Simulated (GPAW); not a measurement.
# FeS2 (Pa-3): the S K absorption edge, part 3 of 3

Aim: the near-edge shape at the S K edge of FeS2 (Pa-3), and what the core hole does to it.

GPAW 26.7.0; X-ray absorption from dipole matrix elements to empty bands, plane-wave PAW PBE.

So far. Step 5 (Spectrum with FCH, S atom 5): The hole costs E(hole) − E(ground) = 2456.78 eV, and the lowest empty level of the hole cell on the spectrum's mesh lies at 9.77 eV, which puts the zero at 2466.54 eV. Step 6 (Excitation energy, S atom 5): The total-energy difference is 2467.33 eV.

### 7. Spectrum with FCH, S atom 5

Another set-up is tried: limit of SCF steps to 4.

File xas.py:

```python
import numpy as np
from ase import Atoms
from ase.parallel import parprint, paropen
from gpaw import GPAW, PW, FermiDirac, Mixer, MixerDif, setup_paths
from gpaw.test import gen
setup_paths.insert(0, '.')
gen('S', name='fch1s', xcname='PBE', corehole=(1, 0, 1), write_xml=True)
from gpaw.mpi import world
world.barrier()

atoms = Atoms('Fe4S8',
    cell=[[5.4178, 0, 0],
     [0, 5.4178, 0],
     [0, 0, 5.4178]],
    scaled_positions=[[0, 0.5, 0.5],
     [0.5, 0.5, 0],
     [0.5, 0, 0.5],
     [0, 0, 0],
     [0.38482, 0.11518, 0.88482],
     [0.11518, 0.88482, 0.38482],
     [0.88482, 0.38482, 0.11518],
     [0.61518, 0.61518, 0.61518],
     [0.61518, 0.88482, 0.11518],
     [0.88482, 0.11518, 0.61518],
     [0.11518, 0.61518, 0.88482],
     [0.38482, 0.38482, 0.38482]],
    magmoms=[4.0, 4.0, 4.0, 4.0, 0.0, 0.0, 0.0, 0.0, 0.0, 0.0, 0.0, 0.0],
    pbc=True)
atoms.calc = calc = GPAW(legacy_gpaw=True, mode=PW(430, force_complex_dtype=True), xc='PBE', setups={4: 'fch1s'},
    kpts={'size': (3, 3, 3), 'gamma': True}, occupations=FermiDirac(0.02),
    charge=0, mixer=MixerDif(0.05, 8, 50), maxiter=4,
    convergence={'density': 0.0001, 'eigenstates': 1e-6}, txt='scf.txt')
energy = atoms.get_potential_energy() + calc.get_reference_energy()
ef = calc.get_fermi_level()
out = dict(energy=energy, fermi=ef, forces=atoms.get_forces().tolist(), magmoms=atoms.get_magnetic_moments().tolist())
parprint(f'all-electron energy {energy:.4f} eV, Fermi level {ef:.4f} eV')
ev = np.array([[calc.get_eigenvalues(k, s) for k in range(len(calc.get_ibz_k_points()))] for s in range(calc.get_number_of_spins())])
out['homo'], out['lumo'], out['counts'] = ev[ev < ef].max(), ev[ev > ef].min(), sorted(set((ev < ef).sum((0, 2)).tolist()))
out['filled'] = (ev[:, 0] < ef).sum(1).tolist()

from ase.units import Ha
from gpaw.xas import dipole_matrix_elements
nb = int(calc.get_number_of_electrons() / 2) + 118
top, nb = nb, nb + 8 + nb // 12
nscf = calc.fixed_density(kpts={'size': (3, 3, 3), 'gamma': True}, nbands=nb,
    convergence={'bands': top, 'eigenstates': 1e-5}, maxiter=60, txt='nscf.txt')
cell = atoms.cell.array
ops = [cell.T @ U.T @ np.linalg.inv(cell.T) for U in nscf.wfs.kd.symmetry.op_scc]
filled = [40, 40]  # bands filled in the ground state, by spin
E = np.arange(-6, 34, 0.1)
fwhm = np.interp(E, [4, 25], [0.9, 3.5])
Y, X, zero, highest = 0, 0, 1e9, 1e9
for spin in range(nscf.get_number_of_spins()):
    wfs = nscf.wfs
    A = dipole_matrix_elements(wfs.setups[4])
    eps = np.zeros((wfs.kd.nibzkpts, nb))
    d = np.zeros((3, A.shape[1], wfs.kd.nibzkpts, nb), complex)
    for kpt in wfs.kpt_u:
        if kpt.s == spin and 4 in kpt.P_ani:
            eps[kpt.k] = kpt.eps_n * Ha
            d[:, :, kpt.k] = (kpt.weight * wfs.nspins / 2) ** 0.5 * np.inner(A, kpt.P_ani[4])
    world.sum(eps)
    world.sum(d)
    T = np.einsum('amkn,bmkn->abkn', d, d.conj()).real
    T = sum(np.einsum('ai,ijkn,bj->abkn', R, T, R) for R in ops) / len(ops)
    empty = np.ones_like(eps, bool) & (np.arange(nb) >= filled[spin])
    zero, highest = min(zero, eps[empty].min()), min(highest, eps[:, top - 1].min())
    lines = [(eps, T, empty)] if spin == 0 else lines + [(eps, T, empty)]
for eps, T, empty in lines:
    f = np.einsum('aakn->akn', T).reshape(3, -1)
    x = eps.ravel() - zero
    w = np.interp(x, E, fwhm) / 2.35482
    g = np.exp(-0.5 * ((E[:, None] - x) / w) ** 2) / (w * (2 * np.pi) ** 0.5)
    Y = Y + (f * empty.ravel()) @ g.T
    X = X + (f * ~empty.ravel()) @ g.T
out.update(E=E.round(2).tolist(), xas=Y.tolist(), xes=X.tolist(), zero=zero, valid=highest - zero, nk=len(eps), nb=nb)
for i in range(0, len(E), 10):
    parprint(f'{E[i]:7.2f}', *(f'{v:10.3e}' for v in Y[:, i]))
import json
with paropen('out.json', 'w') as f:
    json.dump(out, f)
```

On the command line:

```sh
$ OMP_NUM_THREADS=1 mpirun -n 2 gpaw python xas.py
```

Numbers of over 12 decimals in the logs are rounded to 6 here.

The program printed:

```text
Input parameters:
  convergence: {density: 0.0001,
                eigenstates: 1e-06}
  kpts: {gamma: True,
         size: (3, 3, 3)}
  maxiter: 4
  mixer: {backend: pulay,
          beta: 0.05,
          method: difference,
          nmaxold: 8,
          weight: 50}
  mode: {ecut: 430.0,
         force_complex_dtype: True,
         name: pw}
  occupations: {fixmagmom: False,
                name: fermi-dirac,
                width: 0.02}
  setups: {4: fch1s}
  xc: PBE

Initialize ...

[... PAW data sets ...]

Reference energy: -222844.631751  # eV

[...]
iter:   2  -112.564218   -0.61  -0.96    +9.3292
iter:   3  -112.161050   -0.85  -1.04    +2.7430
iter:   4  -112.451511   -1.53  -1.18    +1.1971

Did not converge!

Here are some tips:

1) Make sure the geometry and spin-state is physically sound.
2) Use less aggressive density mixing.
3) Solve the eigenvalue problem more accurately at each scf-step.
4) Use a smoother distribution function for the occupation numbers.
5) Try adding more empty states.
6) Use enough k-points.
7) Don't let your structure optimization algorithm take too large steps.
8) Solve the Poisson equation more accurately.
9) Better initial guess for the wave functions.

See details here:
```

Elapsed: 35 s, on 2 MPI ranks of Arm Neoverse V2, shared host; peak memory 0.28 GiB.

The step limit was set too low: the run stopped before it met its threshold, however near it may have come, and gives no result to build on.

### 8. With and without the hole

Both curves are counted from their own zero, so only the shift of weight within the empty states shows.

| E (eV) | no hole | FCH |
| --- | --- | --- |
| -2.0 | 0.00 | 0.00 |
| -1.0 | 0.00 | 0.00 |
| 0.0 | 0.09 | 0.29 |
| 1.0 | 1.43 | 2.97 |
| 2.0 | 3.28 | 2.56 |
| 3.0 | 2.38 | 0.91 |
| 4.0 | 0.05 | 0.06 |
| 5.0 | 0.04 | 0.01 |
| 6.0 | 0.51 | 0.38 |
| 7.0 | 0.77 | 0.85 |
| 8.0 | 0.96 | 1.00 |
| 9.0 | 0.96 | 1.05 |
| 10.0 | 0.90 | 1.02 |
| 11.0 | 0.88 | 0.96 |
| 12.0 | 0.81 | 0.85 |
| 13.0 | 0.86 | 0.92 |
| 14.0 | 1.01 | 1.06 |
| 15.0 | 1.00 | 1.03 |
| 16.0 | 0.89 | 0.92 |
| 17.0 | 0.89 | 0.92 |
| 18.0 | 0.88 | 0.91 |
| 19.0 | 0.89 | 0.92 |
| 20.0 | 0.95 | 0.97 |
| 21.0 | 0.97 | 0.98 |
| 22.0 | 0.96 | 0.95 |
| 23.0 | 0.94 | 0.91 |
| 24.0 | 0.90 | 0.86 |
| 25.0 | 0.84 | 0.80 |
| 26.0 | 0.78 | 0.74 |
| 27.0 | 0.73 | 0.71 |
| 28.0 | 0.68 | 0.68 |
| 29.0 | 0.61 | 0.63 |
| 30.0 | 0.55 | 0.57 |

With each curve scaled to its own mean, the area from −2 to 6 eV with the hole is 6.9 against 7.5, and the centre of weight from −1 to 20 eV moves by +0.1 eV (first and strongest maxima below 20 eV: 2.4 eV (3.95), 8.5 eV (1.00) and 14.5 eV (1.04) without the hole, 1.3 eV (3.21), 8.7 eV (1.05) and 14.4 eV (1.07) with it): the weight at the onset falls, probably as the absorber's own filled states drop away from the neighbours' empty ones and mix less with them.

### 9. What came out

* absorber and edge: S K, atom 5 of the ground-state input (counted from 1)
* surroundings: 1 S at 2.16 Å and 3 Fe at 2.26 Å (distorted tetrahedral, site symmetry 3)
* highest intensity below 16 eV: 1.3 eV above the zero, height 3.21
* photon energy of the zero (spin-polarised hole, raw): 2466.5 eV (uncertain by a few eV)

The S K edge of atom 5, with 1 S at 2.16 Å and 3 Fe at 2.26 Å (distorted tetrahedral, site symmetry 3), has its highest intensity of the first 16 eV at 1.3 eV above the zero, near 2468 eV in photon energy (uncertain by a few eV), 3.2 times the mean level of the first 20 eV (Gaussian full width 0.9 eV up to 4 eV, rising linearly to 3.5 eV at 25 eV). With each curve scaled to its own mean, the area from −2 to 6 eV with the hole is 6.9 against 7.5, and the centre of weight from −1 to 20 eV moves by +0.1 eV (first and strongest maxima below 20 eV: 2.4 eV (3.95), 8.5 eV (1.00) and 14.5 eV (1.04) without the hole, 1.3 eV (3.21), 8.7 eV (1.05) and 14.4 eV (1.07) with it): the weight at the onset falls, probably as the absorber's own filled states drop away from the neighbours' empty ones and mix less with them. The neutral-cell energy lies +0.8 eV from the charged-cell zero, a gap made of the charged-cell error and of where the added electron settles. The hole lies in one spin channel, while the script sums the empty states of both and takes the lower zero; where the two channels are split, this blurs and shifts the curve. The starting moments shrank to 0.00 μB or less, so this is hardly a magnetic state. The holes are only 5.4 Å apart, so the shape is probably not converged with cell size; no larger cell was run here. The mesh is coarse (0.39 Å⁻¹ between points), so small maxima may be mesh ripples. The structure is a published determination, not relaxed.

[Banner, clock and machine lines of the logs are left out without a mark of their own.]

[Logs are printed without paths, hosts, clocks, repeated set-up lines and the standing remarks that a program may print on its own settings, such as how far it seeks lower states.]

[Hosts, paths, dates, database ids (printed as entryN), source tags and the programs' standing remarks are cut or masked in the printed files.]

[Lists of maxima count a maximum above −3 eV only where it reaches 4 % of the highest in the window and stands out from its surroundings by 2 % of it (1.5 % where it reaches 55 %); shoulders and weaker maxima are passed over, and of the rest the first, up to two pre-edge ones and the few strongest are named.]
